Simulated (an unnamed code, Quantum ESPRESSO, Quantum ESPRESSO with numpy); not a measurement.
# Quantum ESPRESSO and the unnamed code on the carriers of GaN, part 2 of 4

Aim: do two plane-wave programs agree on the gap, masses and deformation potentials of GaN?

Quantum ESPRESSO 7.5 and the unnamed code; DFT LDA, scalar-relativistic, plane waves, PseudoDojo stringent norm-conserving pseudopotentials (the session's first sound run).

So far. Step 2 (Ground state, Quantum ESPRESSO): At this level the gap is 0.62 eV on the k-mesh of the self-consistent run, which can miss the band edges.

## (3) Bands over the whole zone, Quantum ESPRESSO

Transport needs the bands over the whole zone. They are solved at fixed density on 22×22×22 points, with empty bands.

Contents of nscf.in:

```
 &control
  verbosity = 'high'
    calculation='nscf',
    prefix='x',
    outdir='./tmp',
    pseudo_dir='./pseudo',
 /
 &system
  nbnd = 21
    ibrav=0,
    nat=2,
    ntyp=2,
    ecutwfc=114.0,
    occupations='smearing',
    smearing='gaussian',
    degauss=0.002,
 /
 &electrons
  diago_full_acc = .true.
  diago_thr_init = 1.0d-9
    conv_thr=1.0d-12,
    mixing_beta=0.7,
    electron_maxstep=100,
 /
ATOMIC_SPECIES
 Ga     69.7230  Ga.upf
 N      14.0070  N.upf
CELL_PARAMETERS angstrom
     0.000000000    2.090833171    2.090833171
     2.090833171    0.000000000    2.090833171
     2.090833171    2.090833171    0.000000000
ATOMIC_POSITIONS crystal
 Ga     0.000000000   0.000000000   0.000000000
 N      0.500000000   0.500000000   0.500000000
K_POINTS automatic
 22 22 22 0 0 0
```

Run with:

```bash
$ OMP_NUM_THREADS=1 mpirun -n 4 pw.x -nk 4 -in nscf.in > nscf.out
```

Log:

```text
[banner, memory and clock lines left out]
Program PWSCF v.7.5

     Atomic positions and unit cell read from directory:
     ./tmp/x.save/

     Message from routine setup:
     using ibrav=0 with symmetry is DISCOURAGED, use correct ibrav instead

     G-vector sticks info

     bravais-lattice index     =            0
     lattice parameter (alat)  =       5.5877  a.u.
     unit-cell volume          =     123.3629 (a.u.)^3
     number of atoms/cell      =            2
     number of atomic types    =            2
     number of electrons       =        26.00
     number of Kohn-Sham states=           21
     kinetic-energy cutoff     =     114.0000  Ry
     charge density cutoff     =     456.0000  Ry
     Exchange-correlation= SLA  PW   NOGX NOGC
                           (   1   4   0   0   0   0   0)

     celldm(1)=   5.587702  celldm(2)=   0.000000  celldm(3)=   0.000000
     celldm(4)=   0.000000  celldm(5)=   0.000000  celldm(6)=   0.000000

     crystal axes: (cart. coord. in units of alat)
               a(1) = (   0.000000   0.707107   0.707107 )
               a(2) = (   0.707107   0.000000   0.707107 )
               a(3) = (   0.707107   0.707107   0.000000 )

     reciprocal axes: (cart. coord. in units 2 pi/alat)
               b(1) = ( -0.707107  0.707107  0.707107 )
               b(2) = (  0.707107 -0.707107  0.707107 )
               b(3) = (  0.707107  0.707107 -0.707107 )

     PseudoPot. # 1 for Ga read from file:
     ./pseudo/Ga.upf
     Pseudo is Norm-conserving + core correction, Zval = 21.0
     Using radial grid of 1858 points,  6 beta functions with:
                l(1) =   0
                l(2) =   0
                l(3) =   1
                l(4) =   1
                l(5) =   2
                l(6) =   2

     PseudoPot. # 2 for N  read from file:
     ./pseudo/N.upf
     Pseudo is Norm-conserving + core correction, Zval =  5.0
     Using radial grid of 1058 points,  4 beta functions with:
                l(1) =   0
                l(2) =   0
                l(3) =   1
                l(4) =   1

     atomic species   valence    mass     pseudopotential
     Ga               21.00    69.72300     Ga( 1.00)
     N                 5.00    14.00700     N ( 1.00)

     48 Sym. Ops., with inversion, found

   Cartesian axes

     site n.     atom                  positions (alat units)
         1        Ga     tau(   1) = (   0.0000000   0.0000000   0.0000000  )
         2        N      tau(   2) = (   0.7071068   0.7071068   0.7071068  )

   Crystallographic axes

     site n.     atom                  positions (cryst. coord.)
         1        Ga     tau(   1) = (  0.0000000  0.0000000  0.0000000  )
         2        N      tau(   2) = (  0.5000000  0.5000000  0.5000000  )

     number of k points=   328  Gaussian smearing, width (Ry)=  0.0020
                       cart. coord. in units 2pi/alat
        k(    1) = (   0.0000000   0.0000000   0.0000000), wk =   0.0001878
        k(    2) = (   0.0321412   0.0321412  -0.0321412), wk =   0.0015026
        k(    3) = (   0.0642824   0.0642824  -0.0642824), wk =   0.0015026
        k(    4) = (   0.0964237   0.0964237  -0.0964237), wk =   0.0015026
        k(    5) = (   0.1285649   0.1285649  -0.1285649), wk =   0.0015026
        k(    6) = (   0.1607061   0.1607061  -0.1607061), wk =   0.0015026
        [...]

                       cryst. coord.
        k(    1) = (   0.0000000   0.0000000   0.0000000), wk =   0.0001878
        k(    2) = (   0.0000000   0.0000000   0.0454545), wk =   0.0015026
        k(    3) = (   0.0000000   0.0000000   0.0909091), wk =   0.0015026
        k(    4) = (   0.0000000   0.0000000   0.1363636), wk =   0.0015026
        k(    5) = (   0.0000000   0.0000000   0.1818182), wk =   0.0015026
        k(    6) = (  -0.0000000  -0.0000000   0.2272727), wk =   0.0015026
        [...]

     Dense  grid:    20179 G-vectors     FFT dimensions: (  40,  40,  40)

     The potential is recalculated from file :
     ./tmp/x.save/charge-density

     Starting wfcs are   17 randomized atomic wfcs +    4 random wfcs

     Band Structure Calculation
     Davidson diagonalization with overlap

     Computing kpt #:     1  of    82 on this pool

     Computing kpt #:     2  of    82 on this pool

     Computing kpt #:     3  of    82 on this pool

     Computing kpt #:     4  of    82 on this pool

     Computing kpt #:     5  of    82 on this pool

     Computing kpt #:     6  of    82 on this pool

     Computing kpt #:     7  of    82 on this pool

     Computing kpt #:     8  of    82 on this pool

     Computing kpt #:     9  of    82 on this pool

     Computing kpt #:    10  of    82 on this pool

     Computing kpt #:    11  of    82 on this pool

     Computing kpt #:    12  of    82 on this pool

     Computing kpt #:    13  of    82 on this pool

     Computing kpt #:    14  of    82 on this pool

     Computing kpt #:    15  of    82 on this pool

     Computing kpt #:    16  of    82 on this pool

[...]
Computing kpt #:    75  of    82 on this pool

     Computing kpt #:    76  of    82 on this pool

     Computing kpt #:    77  of    82 on this pool

     Computing kpt #:    78  of    82 on this pool

     Computing kpt #:    79  of    82 on this pool

     Computing kpt #:    80  of    82 on this pool

     Computing kpt #:    81  of    82 on this pool

     Computing kpt #:    82  of    82 on this pool

     ethr =  1.00E-09,  avg # of iterations = 24.6

     End of band structure calculation

          k = 0.0000 0.0000 0.0000 (  2637 PWs)   bands (ev):

  -126.0653 -77.2924 -77.2924 -77.2924  -1.5942   1.7171   1.7171   1.7171
     1.8293   1.8293  15.3515  15.3515  15.3515  18.5873  30.7126  30.7126
    30.7126  31.9059  31.9059  31.9059  32.0800

          k = 0.0321 0.0321-0.0321 (  2580 PWs)   bands (ev):

  -126.0653 -77.2925 -77.2924 -77.2924  -1.5517   1.7153   1.7200   1.7200
     1.8257   1.8257  15.0680  15.3567  15.3567  18.8222  29.7617  30.5715
    30.5715  31.8631  31.8631  31.9238  33.1127

          k = 0.0643 0.0643-0.0643 (  2556 PWs)   bands (ev):

  -126.0653 -77.2927 -77.2924 -77.2924  -1.4251   1.7099   1.7266   1.7266
     1.8169   1.8169  14.3831  15.3726  15.3726  19.3571  28.5153  30.0787
    30.0787  31.8257  31.9408  31.9408  34.7681

          k = 0.0964 0.0964-0.0964 (  2556 PWs)   bands (ev):

  -126.0652 -77.2932 -77.2925 -77.2925  -1.2168   1.7015   1.7290   1.7290
     1.8111   1.8111  13.5101  15.3991  15.3991  19.9649  27.4135  29.3261
    29.3261  31.6967  32.2641  32.2641  36.5497

     [... levels at further points cut ...]
          k =-0.7071 0.3214-0.0000 (  2528 PWs)   bands (ev):

  -126.0649 -77.2956 -77.2953 -77.2942   0.3339   1.6859   1.7497   1.7554
     2.0228   4.8520  10.0661  10.6390  11.1348  20.9962  26.0547  26.1141
    26.6188  33.9419  35.4606  43.7318  45.9730

     the Fermi energy is    16.2041 ev
     (compare with:    16.2357 eV, computed in scf)

     XML data file, pseudopotentials, collected wavefunctions
```

This step gave:

| Quantity | Value |
| --- | --- |
| gap on the band mesh | 0.6132 eV |

## (4) Effective masses, Quantum ESPRESSO

Central differences along 13 directions give the curvature at each extremum. Two step lengths are used, which the caption names.

bands.in, as its differences from nscf.in of step 3:

```diff
@@ -2,3 +2,3 @@
   verbosity = 'high'
-    calculation='nscf',
+    calculation='bands',
     prefix='x',
@@ -34,3 +34,12 @@
  N      0.500000000   0.500000000   0.500000000
-K_POINTS automatic
- 22 22 22 0 0 0
+K_POINTS crystal
+ 106
+   0.000000000 -0.500000000 -0.500000000 1
+   0.000000000 -0.486689343 -0.486689343 1
+   0.013310657 -0.500000000 -0.486689343 1
+   0.013310657 -0.486689343 -0.500000000 1
+   0.009412056 -0.490587944 -0.481175888 1
+  -0.009412056 -0.490587944 -0.500000000 1
+   0.009412056 -0.481175888 -0.490587944 1
+  -0.009412056 -0.500000000 -0.490587944 1
+      [... 98 more points cut here ...]
```

Run with:

```bash
$ OMP_NUM_THREADS=1 mpirun -n 4 pw.x -nk 4 -in bands.in > bands.out
```

Log:

```text
[banner, memory and clock lines left out]
Program PWSCF v.7.5

     Atomic positions and unit cell read from directory:
     ./tmp/x.save/

     Message from routine setup:
     using ibrav=0 with symmetry is DISCOURAGED, use correct ibrav instead

     G-vector sticks info

     bravais-lattice index     =            0
     lattice parameter (alat)  =       5.5877  a.u.
     unit-cell volume          =     123.3629 (a.u.)^3
     number of atoms/cell      =            2
     number of atomic types    =            2
     number of electrons       =        26.00
     number of Kohn-Sham states=           21
     kinetic-energy cutoff     =     114.0000  Ry
     charge density cutoff     =     456.0000  Ry
     Exchange-correlation= SLA  PW   NOGX NOGC
                           (   1   4   0   0   0   0   0)

     celldm(1)=   5.587702  celldm(2)=   0.000000  celldm(3)=   0.000000
     celldm(4)=   0.000000  celldm(5)=   0.000000  celldm(6)=   0.000000

     crystal axes: (cart. coord. in units of alat)
               a(1) = (   0.000000   0.707107   0.707107 )
               a(2) = (   0.707107   0.000000   0.707107 )
               a(3) = (   0.707107   0.707107   0.000000 )

     reciprocal axes: (cart. coord. in units 2 pi/alat)
               b(1) = ( -0.707107  0.707107  0.707107 )
               b(2) = (  0.707107 -0.707107  0.707107 )
               b(3) = (  0.707107  0.707107 -0.707107 )

     PseudoPot. # 1 for Ga read from file:
     ./pseudo/Ga.upf
     Pseudo is Norm-conserving + core correction, Zval = 21.0
     Using radial grid of 1858 points,  6 beta functions with:
                l(1) =   0
                l(2) =   0
                l(3) =   1
                l(4) =   1
                l(5) =   2
                l(6) =   2

     PseudoPot. # 2 for N  read from file:
     ./pseudo/N.upf
     Pseudo is Norm-conserving + core correction, Zval =  5.0
     Using radial grid of 1058 points,  4 beta functions with:
                l(1) =   0
                l(2) =   0
                l(3) =   1
                l(4) =   1

     atomic species   valence    mass     pseudopotential
     Ga               21.00    69.72300     Ga( 1.00)
     N                 5.00    14.00700     N ( 1.00)

     48 Sym. Ops., with inversion, found

   Cartesian axes

     site n.     atom                  positions (alat units)
         1        Ga     tau(   1) = (   0.0000000   0.0000000   0.0000000  )
         2        N      tau(   2) = (   0.7071068   0.7071068   0.7071068  )

   Crystallographic axes

     site n.     atom                  positions (cryst. coord.)
         1        Ga     tau(   1) = (  0.0000000  0.0000000  0.0000000  )
         2        N      tau(   2) = (  0.5000000  0.5000000  0.5000000  )

     number of k points=   106  Gaussian smearing, width (Ry)=  0.0020
                       cart. coord. in units 2pi/alat
        k(    1) = (  -0.7071068   0.0000000   0.0000000), wk =   0.0188679
        k(    2) = (  -0.6882827  -0.0000000   0.0000000), wk =   0.0188679
        k(    3) = (  -0.7071068   0.0188241   0.0000000), wk =   0.0188679
        k(    4) = (  -0.7071068   0.0000000   0.0188241), wk =   0.0188679
        k(    5) = (  -0.6937961   0.0133107  -0.0000000), wk =   0.0188679
        k(    6) = (  -0.6937961  -0.0133107   0.0000000), wk =   0.0188679
        [...]

                       cryst. coord.
        k(    1) = (   0.0000000  -0.5000000  -0.5000000), wk =   0.0188679
        k(    2) = (   0.0000000  -0.4866893  -0.4866893), wk =   0.0188679
        k(    3) = (   0.0133107  -0.5000000  -0.4866893), wk =   0.0188679
        k(    4) = (   0.0133107  -0.4866893  -0.5000000), wk =   0.0188679
        k(    5) = (   0.0094121  -0.4905879  -0.4811759), wk =   0.0188679
        k(    6) = (  -0.0094121  -0.4905879  -0.5000000), wk =   0.0188679
        [...]

     Dense  grid:    20179 G-vectors     FFT dimensions: (  40,  40,  40)

     The potential is recalculated from file :
     ./tmp/x.save/charge-density

     Starting wfcs are   17 randomized atomic wfcs +    4 random wfcs

     Band Structure Calculation
     Davidson diagonalization with overlap

     Computing kpt #:     1  of    27 on this pool

     Computing kpt #:     2  of    27 on this pool

     Computing kpt #:     3  of    27 on this pool

     Computing kpt #:     4  of    27 on this pool

     Computing kpt #:     5  of    27 on this pool

     Computing kpt #:     6  of    27 on this pool

     Computing kpt #:     7  of    27 on this pool

     Computing kpt #:     8  of    27 on this pool

     Computing kpt #:     9  of    27 on this pool

     Computing kpt #:    10  of    27 on this pool

     Computing kpt #:    11  of    27 on this pool

     Computing kpt #:    12  of    27 on this pool

     Computing kpt #:    13  of    27 on this pool

     Computing kpt #:    14  of    27 on this pool

     Computing kpt #:    15  of    27 on this pool

     Computing kpt #:    16  of    27 on this pool

[...]
Computing kpt #:    20  of    27 on this pool

     Computing kpt #:    21  of    27 on this pool

     Computing kpt #:    22  of    27 on this pool

     Computing kpt #:    23  of    27 on this pool

     Computing kpt #:    24  of    27 on this pool

     Computing kpt #:    25  of    27 on this pool

     Computing kpt #:    26  of    27 on this pool

     Computing kpt #:    27  of    27 on this pool

     ethr =  1.00E-09,  avg # of iterations = 21.5

     End of band structure calculation

          k =-0.7071 0.0000 0.0000 (  2498 PWs)   bands (ev):

  -126.0649 -77.2967 -77.2942 -77.2942  -0.0055   1.5168   1.9491   2.0227
     2.0227   5.0710   8.5004  12.7238  12.7238  16.5309  23.7357  27.9986
    30.5962  30.5962  43.6760  43.8029  45.6701

          k =-0.6883-0.0000 0.0000 (  2498 PWs)   bands (ev):

  -126.0649 -77.2967 -77.2942 -77.2942  -0.0048   1.5171   1.9489   2.0220
     2.0220   5.0402   8.5321  12.7282  12.7282  16.5437  23.7409  27.9868
    30.5901  30.5901  43.6847  43.7260  45.7588

          k =-0.7071 0.0188 0.0000 (  2498 PWs)   bands (ev):

  -126.0649 -77.2967 -77.2942 -77.2942  -0.0034   1.5174   1.9480   2.0214
     2.0227   5.0695   8.5065  12.7040  12.7135  16.5641  23.7479  27.9937
    30.5686  30.6069  43.6843  43.8136  45.3076

          k =-0.7071 0.0000 0.0188 (  2498 PWs)   bands (ev):

  -126.0649 -77.2967 -77.2942 -77.2942  -0.0034   1.5174   1.9480   2.0214
     2.0227   5.0695   8.5065  12.7040  12.7135  16.5641  23.7479  27.9937
    30.5686  30.6069  43.6843  43.8136  45.3076

     [... levels at further points cut ...]
          k = 0.0217-0.2717 0.2282 (  2541 PWs)   bands (ev):

  -126.0651 -77.2948 -77.2934 -77.2928  -0.0743   1.6480   1.6731   1.6774
     1.8156   2.0337  11.0966  13.6046  15.8603  22.1755  24.7243  25.9597
    26.9164  32.2959  34.5210  36.3851  40.9681

     XML data file, pseudopotentials, collected wavefunctions
```

Numbers from this step:

```
gap                             : 0.6115 eV
least direct gap at the extrema : 3.807 eV
```

Principal masses from central differences at 0.008 and 0.03 1/Å; none where several bands meet, where no mass tensor could be fitted or where the gap at the point is too small for a parabola; 0.04 and 0.08 1/Å away from Γ, extrapolated to zero step, since the plane-wave count jumps with k. Band extrema:

| band | point | k1 | k2 | k3 | valleys in the zone | degeneracy | E - E_VBM (eV) | direct gap there (eV) | m1 (m_e) | m2 (m_e) | m3 (m_e) | DOS mass of one valley (m_e) | conductivity mass (m_e) | non-parabolicity (1/eV) |
| --- | --- | --- | --- | --- | --- | --- | --- | --- | --- | --- | --- | --- | --- | --- |
| conduction | X | 0 | 0.5 | 0.5 | 3 | 1 | 0.6115 | 3.807 | 0.183 | 0.183 | 0.479 | 0.252 | 0.23 | - |
| valence | Γ-K 0.47 | 0 | 0.1768 | -0.1768 | 12 | 1 | 0 | 6.267 | 0.281 | 1.06 | 4.47 | 1.1 | 0.634 | - |

Cartesian directions of the cell. Directional masses, by row:

| band | point | branch from the edge | offset from the edge (eV) | m along 100 (m_e) | m along 010 (m_e) | m along 001 (m_e) | m along 110 (m_e) | m along 101 (m_e) | m along 011 (m_e) | m along 111 (m_e) |
| --- | --- | --- | --- | --- | --- | --- | --- | --- | --- | --- |
| conduction | X | 1 | 0 | 0.479 | 0.183 | 0.183 | 0.264 | 0.264 | 0.183 | 0.23 |
| valence | Γ-K 0.47 | 1 | 0 | 4.47 | 0.444 | 0.444 | 0.808 | 0.808 | 0.281 | 0.409 |

The refined gap is 0.612 eV, 6 meV under the value on the ground-state mesh, which misses an extremum.

## (5) Transport from the interpolated bands, Quantum ESPRESSO

Boltzmann transport with one relaxation time: doping only moves the chemical potential, and τ drops out of the Seebeck and Hall coefficients.

This step: DFT LDA, scalar-relativistic, plane waves, PseudoDojo stringent norm-conserving pseudopotentials (Quantum ESPRESSO with numpy post-processing).

This step gave:

| Quantity | Value |
| --- | --- |
| hole density-of-states mass at 300 K | 5.95 m_e, all valleys |
| electron density-of-states mass at 300 K | 0.561 m_e, all valleys; rough where light |
| gap used | 0.6115 eV |

Mean of the diagonal. Seebeck coefficient against n-type doping:

| n-type doping (cm^-3) | 300 K (μV/K) | 600 K (μV/K) | 900 K (μV/K) |
| --- | --- | --- | --- |
| 1.0e17 | -613 | -210 | -88.6 |
| 1.0e18 | -415 | -401 | -113 |
| 3.0e18 | -321 | -390 | -160 |
| 1.0e19 | -222 | -302 | -244 |
| 3.0e19 | - | -213 | -245 |
| 1.0e20 | -69.2 | -126 | -168 |
| 3.0e20 | -35.4 | -69 | -99.8 |
| 1.0e21 | -16.9 | -34.2 | -50.9 |

Mean of the diagonal. Seebeck coefficient against p-type doping:

| p-type doping (cm^-3) | 300 K (μV/K) | 600 K (μV/K) | 900 K (μV/K) |
| --- | --- | --- | --- |
| 1.0e17 | 921 | -106 | -82.8 |
| 1.0e18 | 723 | 382 | -55.6 |
| 3.0e18 | 628 | 640 | 9.9 |
| 1.0e19 | 524 | 615 | 234 |
| 3.0e19 | 431 | 528 | 467 |
| 1.0e20 | 329 | 426 | 461 |
| 3.0e20 | 242 | 333 | 377 |
| 1.0e21 | 157 | 234 | 276 |

The hot, lightly doped rows show conduction by both carriers. Its onset is set by the gap, which a semilocal level does not get right.

Settings: bands on 22×22×22 points, 2036 star functions (5 a point), sums on 120×120×120; no shift of the gap.

(Continued in part 3 of 4.)

[Launcher and loader lines and one remark on files are left out of these logs.]

[Logs are printed without paths, hosts, clocks, repeated set-up lines and the standing remarks that a program may print on its own settings, such as how far it seeks lower states.]

[Hosts, paths, dates, database ids (printed as entryN), source tags and the programs' standing remarks are cut or masked in the printed files.]
